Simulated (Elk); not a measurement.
## CaS (Oldhamite): optical spectra by all-electron TDDFT kernels and BSE

Wanted: ε₂ and ε(0) of CaS (Oldhamite) at five levels, with cost.

Calculated with Elk 11.2.3 (patched build); PBE with a scissors shift, linear response and BSE, all-electron APW+lo.

The database entry behind the starting cell differs from later determinations by our own check (0.1 to 0.3 % short, probably kX units), so it need not match the best structure at ambient conditions.

## (1) The structure

The structure is cubic, space group Fm-3m (No. 225). Conventional cell: a = 5.686 Å, b = 5.686 Å, c = 5.686 Å, α = 90.00°, β = 90.00°, γ = 90.00°. Ca has 6 S at 2.84 Å nearest. Nearest to S lie 6 Ca at 2.84 Å. Farther neighbours and most contacts between anions are not listed.

The cell and positions come from the Crystallography Open Database and are kept as given unless a step says otherwise.

## (2) Ground state

Contents of elk.in:

```
tasks
  0

xctype
  20

rgkmax
  8.5

gmaxvr
  18.0

lmaxapw
  10

lmaxo
  8

nxlo
  2

lorbcnd
  .true.

autolinengy
  .true.

tshift
  .false.

ngridk
  6 6 6

swidth
  0.0005

maxscl
  80

sppath
  './'

avec
  -0.0000000000 5.3724913723 5.3724913723
  5.3724913723 -0.0000000000 5.3724913723
  5.3724913723 5.3724913723 -0.0000000000

atoms
  2
  'Ca.in'
  1
  0.0000000000 0.0000000000 0.0000000000
  'S.in'
  1
  0.5000000000 0.5000000000 0.5000000000
```

Run with:

```
$ OMP_NUM_THREADS=4 elk > log
```

Numbers of over 12 decimals in the logs are rounded to 6 here.

Log:

```text
┌─────────────────────────┐
│ Elk code version 11.2.3 │
└─────────────────────────┘

All units are atomic (Hartree, Bohr, etc.)

┌─────────────────────────────────────────────────┐
│ Ground-state run starting from atomic densities │
└─────────────────────────────────────────────────┘

Lattice vectors :
  -0.000000000       5.372491372       5.372491372
   5.372491372      -0.000000000       5.372491372
   5.372491372       5.372491372      -0.000000000

Reciprocal lattice vectors :
 -0.5847552720      0.5847552720      0.5847552720
  0.5847552720     -0.5847552720      0.5847552720
  0.5847552720      0.5847552720     -0.5847552720

Unit cell volume      :    310.1395667
Brillouin zone volume :   0.7998018958

Muffin-tin inner radius fraction :   0.1000000000E-01

Nuclei treated as point charges

Species : 1 (Ca)
 parameters loaded from : Ca.in
 name : calcium
 nuclear charge    :   -20.00000000
 electronic charge :    20.00000000
 atomic mass :    73057.72475
 muffin-tin radius :    2.400000000
 number of radial points in muffin-tin :    993
 inner part over the whole radius :   0.9970789793E-02
 number on inner part of muffin-tin    :    698
 approximate nuclear radius :   0.6614485811E-04
 number of mesh points to nuclear radius :    321
 atomic positions (lattice), magnetic fields (Cartesian) :
  1 :   0.00000000  0.00000000  0.00000000    0.00000000  0.00000000  0.00000000

Species : 2 (S)
 parameters loaded from : S.in
 name : sulphur
 nuclear charge    :   -16.00000000
 electronic charge :    16.00000000
 atomic mass :    58450.91931
 muffin-tin radius :    2.200000000
 number of radial points in muffin-tin :    793
 inner part over the whole radius :   0.9890556315E-02
 number on inner part of muffin-tin    :    554
 approximate nuclear radius :   0.6195814986E-04
 number of mesh points to nuclear radius :    251
 atomic positions (lattice), magnetic fields (Cartesian) :
  1 :   0.50000000  0.50000000  0.50000000    0.00000000  0.00000000  0.00000000

Total number of atoms per unit cell :    2
Total muffin-tin volume :    102.5080739
 ratio of muffin-tin to unit cell volume :   0.3305223999

Spin treatment :
 spin-unpolarised

Number of Bravais lattice symmetries :   48
Number of crystal symmetries         :   48
Crystal has inversion symmetry
Real symmetric eigensolver will be used

k-point grid :      6     6     6
k-point offset :    0.000000000       0.000000000       0.000000000
k-point set is reduced with full crystal symmetry group
Total number of k-points :       16

Muffin-tin radius times maximum |G+k| :    8.500000000
 using average radius
Maximum |G+k| for APW functions       :    3.695652174
Maximum (1/2)|G+k|²                   :    6.828922495
Maximum |G| for potential and density :    18.00000000
Constant for pseudocharge density :   11
 order of it for each species :   18  18
[...]
│ Loop number : 1 │
└─────────────────┘

Energies :
 Fermi                       :     0.23256721109633E-01
 sum of occupied eigenvalues :     -623.08873549741
 electron kinetic            :      1087.3171641722
 core electron kinetic       :      1028.8621276004
 Coulomb                     :     -2105.5158419098
 Coulomb potential           :     -1625.5020574489
 nuclear-nuclear             :     -172.41063364112
 electron-nuclear            :     -2244.4026044664
 Hartree                     :      311.29739619778
 Madelung                    :     -1292.7648131853
 xc potential                :     -84.903842220711
 exchange                    :     -60.527633391053
 correlation                 :     -1.448160
 electron entropic           :    -0.10215839619874E-11
 total energy                :     -1080.1744708702

Difference between fixed linearisation and Fermi energies (dlefe) :  -0.1403131062

Density of states at Fermi energy :   0.1999583349E-06
 (states/Hartree/unit cell)

Estimated indirect band gap :   0.1114988320
 from k-point 1 to k-point 13
Estimated direct band gap   :   0.1386264349
 at k-point 13

Charges :
 core                        :    20.00000000
 valence                     :    16.00000000
 interstitial                :    3.132176752
 muffin-tins (core leakage)
  species : 1 (Ca)
   atom 1                    :    18.11060148     ( -0.1989228657E-06)
  species : 2 (S)
   atom 1                    :    14.75722176     (  0.6931909067E-04)
 total in muffin-tins        :    32.86782325
 total calculated charge     :    35.99990604
 total charge                :    36.00000000
 error                       :   0.9396087741E-04

[... loops left out ...]

┌──────────────────┐
│ Loop number : 15 │
└──────────────────┘

Energies :
 Fermi                       :     0.154225
 sum of occupied eigenvalues :     -618.61002874973
 electron kinetic            :      1086.7276363320
 core electron kinetic       :      1028.5188077056
 Coulomb                     :     -2104.5871016602
 Coulomb potential           :     -1625.2642242418
 nuclear-nuclear             :     -172.41063364112
 electron-nuclear            :     -2242.6830788636
 Hartree                     :      310.50661084455
 Madelung                    :     -1291.9549895393
 xc potential                :     -80.073440839882
 exchange                    :     -60.446644809685
 correlation                 :     -1.449770
 electron entropic           :    -0.10219140748256E-11
 total energy                :     -1079.7558802212

Difference between fixed linearisation and Fermi energies (dlefe) :  -0.1448659158

Density of states at Fermi energy :   0.1999583356E-06
 (states/Hartree/unit cell)

Estimated indirect band gap :   0.8625150543E-01
 from k-point 1 to k-point 13
Estimated direct band gap   :   0.1160033995
 at k-point 13

Charges :
 core                        :    20.00000000
 valence                     :    16.00000000
 interstitial                :    3.232552737
 muffin-tins (core leakage)
  species : 1 (Ca)
   atom 1                    :    18.17300621     ( -0.1987713389E-06)
  species : 2 (S)
   atom 1                    :    14.59444105     (  0.7078835354E-04)
 total in muffin-tins        :    32.76744726
 total calculated charge     :    35.99990844
 total charge                :    36.00000000
 error                       :   0.9155550256E-04

┌──────────────────────────────┐
│ Self-consistent loop stopped │
└──────────────────────────────┘

Wrote STATE.OUT
```

It took 9.4 s on 4 threads of Arm Neoverse V1, shared host; peak memory 0.16 GiB; 25 s of CPU time.

Gap 2.35 eV, least direct gap 3.16 eV on this mesh.

## (3) TB09 potential

The TB09 potential is fitted to give wider gaps than a GGA at the cost of a density functional; the difference of the two least direct gaps sets the scissors shift.

elk.in: that of step 2 with these lines changed.

```diff
@@ -4,3 +4,3 @@
 xctype
-  20
+  100 208 12
 
@@ -18,9 +18,3 @@
 
-nxlo
-  2
-
 lorbcnd
-  .true.
-
-autolinengy
   .true.
@@ -37,3 +31,12 @@
 maxscl
-  80
+  35
+
+mixtype
+  3
+
+epspot
+  1.e-5
+
+epsengy
+  1.0
```

Run with:

```
$ OMP_NUM_THREADS=4 elk > log
```

Log:

```text
┌─────────────────────────┐
│ Elk code version 11.2.3 │
└─────────────────────────┘

All units are atomic (Hartree, Bohr, etc.)

┌─────────────────────────────────────────────────┐
│ Ground-state run starting from atomic densities │
└─────────────────────────────────────────────────┘

Lattice vectors :
  -0.000000000       5.372491372       5.372491372
   5.372491372      -0.000000000       5.372491372
   5.372491372       5.372491372      -0.000000000

Reciprocal lattice vectors :
 -0.5847552720      0.5847552720      0.5847552720
[...]
valence                     :    16.00000000
 interstitial                :    3.131784065
 muffin-tins (core leakage)
  species : 1 (Ca)
   atom 1                    :    18.16437087     ( -0.2007864204E-06)
  species : 2 (S)
   atom 1                    :    14.70384507     (  0.6531488902E-04)
 total in muffin-tins        :    32.86821593
 total calculated charge     :    35.99990838
 total charge                :    36.00000000
 error                       :   0.9162155015E-04

Tran-Blaha '09 constant c :    1.264092678

┌──────────────────────────────┐
│ Self-consistent loop stopped │
└──────────────────────────────┘

Wrote STATE.OUT
[key lines of the parts left out:]
total energy                :     -1017.6570918614
```

It took 31 s on 4 threads; peak memory 0.17 GiB.

Gap 3.41 eV, least direct gap 4.13 eV on this mesh. The potential's own target was not met, but the gap had settled. The shift taken is 0.975 eV.

## (4) Shifted mesh for spectra

Spectra converge faster on a mesh shifted off the symmetry points, so the states are solved again there.

elk.in: that of step 3 with these lines changed.

```diff
@@ -4,3 +4,3 @@
 xctype
-  100 208 12
+  20
 
@@ -18,3 +18,9 @@
 
+nxlo
+  2
+
 lorbcnd
+  .true.
+
+autolinengy
   .true.
@@ -25,3 +31,3 @@
 ngridk
-  6 6 6
+  4 4 4
 
@@ -31,12 +37,9 @@
 maxscl
-  35
+  80
 
-mixtype
-  3
+vkloff
+  0.05 0.15 0.25
 
-epspot
-  1.e-5
-
-epsengy
-  1.0
+nempty
+  10
```

Run with:

```
$ OMP_NUM_THREADS=4 elk > log
```

Log:

```text
┌─────────────────────────┐
│ Elk code version 11.2.3 │
└─────────────────────────┘

All units are atomic (Hartree, Bohr, etc.)

┌─────────────────────────────────────────────────┐
│ Ground-state run starting from atomic densities │
└─────────────────────────────────────────────────┘

Lattice vectors :
  -0.000000000       5.372491372       5.372491372
   5.372491372      -0.000000000       5.372491372
   5.372491372       5.372491372      -0.000000000

Reciprocal lattice vectors :
 -0.5847552720      0.5847552720      0.5847552720
[...]
Charges :
 core                        :    20.00000000
 valence                     :    16.00000000
 interstitial                :    3.231582235
 muffin-tins (core leakage)
  species : 1 (Ca)
   atom 1                    :    18.17284108     ( -0.1987710867E-06)
  species : 2 (S)
   atom 1                    :    14.59557668     (  0.7080040529E-04)
 total in muffin-tins        :    32.76841776
 total calculated charge     :    35.99991215
 total charge                :    36.00000000
 error                       :   0.8785103257E-04

┌──────────────────────────────┐
│ Self-consistent loop stopped │
└──────────────────────────────┘

Wrote STATE.OUT
[key lines of the parts left out:]
total energy                :     -1079.7556643182
```

It took 24 s on 4 threads; peak memory 0.17 GiB.

Gap 2.43 eV, least direct gap 3.20 eV on this mesh.

## (5) Independent particles

The simplest spectrum: a sum over transitions, no local fields.

elk.in: that of step 4 with these lines changed.

```diff
@@ -1,3 +1,4 @@
 tasks
-  0
+  120
+  121
 
@@ -33,8 +34,2 @@
 
-swidth
-  0.0005
-
-maxscl
-  80
-
 vkloff
@@ -44,2 +39,20 @@
   10
+
+swidth
+  0.00551
+
+scissor
+  0.03584
+
+gmaxrf
+  2.5
+
+wplot
+  262 100 0
+  0.0 0.4826
+
+optcomp
+  1 1
+  2 2
+  3 3
```

Run with:

```
$ OMP_NUM_THREADS=4 elk > log
```

Log:

```text
┌─────────────────────────────────┐
│ Elk code version 11.2.3 started │
└─────────────────────────────────┘

Info(readinput): the functional depends on the density's gradient
 muffin-tin radial points multiplied by    2.00000
 (not where nrmtscf is given)

┌────────────────────┐
│ Current task : 120 │
└────────────────────┘

Info(genpmat): 1 of 64 k-points
Info(genpmat): 2 of 64 k-points
[... further progress lines ...]

Info(writepmat):
 momentum matrix elements written to file PMAT.OUT

┌────────────────────┐
│ Current task : 121 │
└────────────────────┘
Info(dielectric): 1 of 64 k-points
Info(dielectric): 2 of 64 k-points
[... further progress lines ...]

Info(dielectric):
 dielectric tensor written to EPSILON_ij.OUT
 optical conductivity written to SIGMA_ij.OUT
 for components
  i = 1, j = 1
  i = 2, j = 2
  i = 3, j = 3

┌──────────────────┐
│ Elk code stopped │
└──────────────────┘
```

Wall time 1.5 s (4 threads); peak memory 0.12 GiB.

ε(0) = 5.02, tallest peak 7.64 at 6.87 eV.

## (6) RPA with local fields

Local fields come in through the Hartree kernel.

elk.in: that of step 5 with these lines changed.

```diff
@@ -1,4 +1,3 @@
 tasks
-  120
-  121
+  320
 
@@ -47,3 +46,3 @@
 gmaxrf
-  2.5
+  1.5
 
@@ -57,2 +56,5 @@
   3 3
+
+fxctype
+  1
```

Run with:

```
$ OMP_NUM_THREADS=4 elk > log
```

Log:

```text
┌─────────────────────────────────┐
│ Elk code version 11.2.3 started │
└─────────────────────────────────┘

Info(readinput): the functional depends on the density's gradient
 muffin-tin radial points multiplied by    2.00000
 (not where nrmtscf is given)

┌────────────────────┐
│ Current task : 320 │
└────────────────────┘
Info(tddftlr): 1 of 64 k-points
Info(tddftlr): 2 of 64 k-points
[... further progress lines ...]

Info(tddftlr):
 Dielectric tensor written to EPSILON_TDDFT_ij.OUT
 Inverse written to EPSINV_TDDFT_ij.OUT
 Macroscopic part written to EPSM_TDDFT_ij.OUT
 for components
  i = 1, j = 1
  i = 2, j = 2
  i = 3, j = 3

 Faraday angle parameters Δδ and Δβ written to FARADAY.OUT
 MOKE Kerr angle written to KERR_TDDFT.OUT
 Magnetic linear dichroism (MLD) spectrum written to MLD.OUT

 Note that the q-vector is zero and therefore the head of the
 tensor is a 3 × 3 matrix and the wings are 3 × ngrf matrices

┌──────────────────┐
│ Elk code stopped │
└──────────────────┘
```

Run time: 3.4 s. Hardware: 4 threads; peak memory 0.13 GiB; 12 s of CPU time.

ε(0) = 4.44, tallest peak 6.60 at 8.52 eV.

## (7) Bootstrap kernel

The bootstrap kernel is long-ranged and tied to the screening, and can bind an exciton.

elk.in: that of step 6 with these lines changed.

```diff
@@ -58,3 +58,3 @@
 fxctype
-  1
+  210
```

Run with:

```
$ OMP_NUM_THREADS=4 elk > log
```

Log:

```text
┌─────────────────────────────────┐
│ Elk code version 11.2.3 started │
└─────────────────────────────────┘

Info(readinput): the functional depends on the density's gradient
 muffin-tin radial points multiplied by    2.00000
 (not where nrmtscf is given)

┌────────────────────┐
│ Current task : 320 │
└────────────────────┘
Info(tddftlr): 1 of 64 k-points
Info(tddftlr): 2 of 64 k-points
[... further progress lines ...]
Info(tddftlr): done 10 bootstrap iterations
 head of matrix v⁻¹⸍² f_xc v⁻¹⸍² :   0.1651752369
  multiplied by -4π gives α :   -2.075653244

Info(tddftlr):
 Dielectric tensor written to EPSILON_TDDFT_ij.OUT
 Inverse written to EPSINV_TDDFT_ij.OUT
 Macroscopic part written to EPSM_TDDFT_ij.OUT
 for components
  i = 1, j = 1
  i = 2, j = 2
  i = 3, j = 3

 Faraday angle parameters Δδ and Δβ written to FARADAY.OUT
 MOKE Kerr angle written to KERR_TDDFT.OUT
 Magnetic linear dichroism (MLD) spectrum written to MLD.OUT

 Note that the q-vector is zero and therefore the head of the
 tensor is a 3 × 3 matrix and the wings are 3 × ngrf matrices

┌──────────────────┐
│ Elk code stopped │
└──────────────────┘
```

The job ended after 3.5 s (4 threads; peak memory 0.13 GiB; 12 s of CPU time).

ε(0) = 5.03, tallest peak 8.01 at 5.71 eV.

## (8) Adiabatic LDA kernel

A local kernel lacks the 1/q² term that binds excitons in a solid.

elk.in: that of step 7 with these lines changed.

```diff
@@ -58,3 +58,3 @@
 fxctype
-  210
+  3
```

Run with:

```
$ OMP_NUM_THREADS=4 elk > log
```

Log:

```text
┌─────────────────────────────────┐
│ Elk code version 11.2.3 started │
└─────────────────────────────────┘

Info(readinput): the functional depends on the density's gradient
 muffin-tin radial points multiplied by    2.00000
 (not where nrmtscf is given)

┌────────────────────┐
│ Current task : 320 │
└────────────────────┘
Info(tddftlr): 1 of 64 k-points
Info(tddftlr): 2 of 64 k-points
[... further progress lines ...]

Info(tddftlr):
 Dielectric tensor written to EPSILON_TDDFT_ij.OUT
 Inverse written to EPSINV_TDDFT_ij.OUT
 Macroscopic part written to EPSM_TDDFT_ij.OUT
 for components
  i = 1, j = 1
  i = 2, j = 2
  i = 3, j = 3

 Faraday angle parameters Δδ and Δβ written to FARADAY.OUT
 MOKE Kerr angle written to KERR_TDDFT.OUT
 Magnetic linear dichroism (MLD) spectrum written to MLD.OUT

 Note that the q-vector is zero and therefore the head of the
 tensor is a 3 × 3 matrix and the wings are 3 × ngrf matrices

┌──────────────────┐
│ Elk code stopped │
└──────────────────┘
```

Elapsed: 5.1 s, on 4 threads; peak memory 0.13 GiB.

ε(0) = 4.60, tallest peak 6.79 at 8.52 eV.

## (9) Inverse dielectric matrix

The static inverse dielectric matrix screens the electron-hole attraction in the next steps.

elk.in: that of step 8 with these lines changed.

```diff
@@ -1,3 +1,3 @@
 tasks
-  320
+  180
 
@@ -46,3 +46,3 @@
 gmaxrf
-  1.5
+  2.5
 
@@ -56,5 +56,2 @@
   3 3
-
-fxctype
-  3
```

Run with:

```
$ OMP_NUM_THREADS=4 elk > log
```

Log:

```text
┌─────────────────────────────────┐
│ Elk code version 11.2.3 started │
└─────────────────────────────────┘

Info(readinput): the functional depends on the density's gradient
 muffin-tin radial points multiplied by    2.00000
 (not where nrmtscf is given)

┌────────────────────┐
│ Current task : 180 │
└────────────────────┘

Info(epsinv): 1 of 8 q-points
Info(epsinv): 2 of 8 q-points
[... further progress lines ...]

Info(writeepsinv):
 inverse RPA dielectric function, ϵ⁻¹(G,G',q,w), written to EPSINV.OUT

┌──────────────────┐
│ Elk code stopped │
└──────────────────┘
```

Run time: 44 s. Hardware: 4 threads; peak memory 0.13 GiB.

## (10) BSE

Light makes an electron and a hole together. The Bethe-Salpeter equation adds their screened attraction and their exchange, in a window of bands around the gap.

elk.in: that of step 9 with these lines changed.

```diff
@@ -1,3 +1,5 @@
 tasks
-  180
+  185
+  186
+  187
 
@@ -57,2 +59,8 @@
 
+nvbse
+  3
+
+ncbse
+  3
+
 sppath
```

Run with:

```
$ OMP_NUM_THREADS=4 elk > log
```

Log:

```text
┌─────────────────────────────────┐
│ Elk code version 11.2.3 started │
└─────────────────────────────────┘

Info(readinput): the functional depends on the density's gradient
 muffin-tin radial points multiplied by    2.00000
 (not where nrmtscf is given)

┌────────────────────┐
│ Current task : 185 │
└────────────────────┘

Info(writehmlbse): setting up BSE Hamiltonian matrix
Info(hmlxbse): 1 of 64 k-points
Info(hmlxbse): 2 of 64 k-points
[... further progress lines ...]

Info(writehmlbse): BSE Hamiltonian matrix written to HMLBSE.OUT

┌────────────────────┐
│ Current task : 186 │
└────────────────────┘
Info(writeevbse): diagonalising the BSE Hamiltonian matrix

Info(writeevbse):
 BSE eigenvectors and eigenvalues written to EVBSE.OUT
 BSE eigenvalues written to EIGVAL_BSE.OUT

┌────────────────────┐
│ Current task : 187 │
└────────────────────┘

Info(dielectric_bse):
 dielectric tensor written to EPSILON_BSE_ij.OUT
 for components
  i = 1, j = 1
  i = 2, j = 2
  i = 3, j = 3

┌──────────────────┐
│ Elk code stopped │
└──────────────────┘
```

The job ended after 39 s (4 threads; peak memory 0.14 GiB; 2.8 min of CPU time).

ε(0) = 4.05, tallest peak 7.64 at 3.71 eV; lowest state 3.571 eV.

The ε₂, BSE has structure finer than the step of the table below, so its rows give means over 0.5 eV, whole bins alone (the curve runs from 0 to 13.1 eV). Peaks (eV: height): 3.71: 7.64, 4.16: 6.36, 6.17: 6.78.

Broadening 0.15 eV; scissors 0.98 eV from TB09; shifted mesh; transition window only; mean of xx, yy and zz. Limits: finite bands, cutoff and mesh; coarse k mesh; exciton not shown settled in the k mesh. Table of ε₂, BSE by photon energy; means over each step:

photon energy (eV), ε₂, BSE and a bar:
```
      0.5       0.02 
      1.0       0.04 
      1.5       0.08 
      2.0       0.13 #
      2.5       0.25 #
      3.0       0.66 ###
      3.5       4.43 #######################
      4.0       5.79 ##############################
      4.5       4.36 ######################
      5.0       5.52 ############################
      5.5       5.41 ############################
      6.0       5.88 ##############################
      6.5       4.66 ########################
      7.0       3.99 ####################
      7.5       3.33 #################
      8.0       2.39 ############
      8.5       1.37 #######
      9.0       0.51 ##
      9.5       0.18 #
     10.0       0.10 
     10.5       0.07 
     11.0       0.05 
     11.5       0.04 
     12.0       0.03 
     12.5       0.03
```

[end of part 1 of 2]

[Paths, hosts, dates, memory and timing lines, banners, echoed tables and standing remarks are left out of the program output.]

[Logs are printed without paths, hosts, clocks, repeated set-up lines and the standing remarks that a program may print on its own settings, such as how far it seeks lower states.]

[Runs of the session that timed out or met a known fault of the program may be left out.]

[Hosts, paths, dates, database ids (printed as entryN), source tags and the programs' standing remarks are cut or masked in the printed files.]
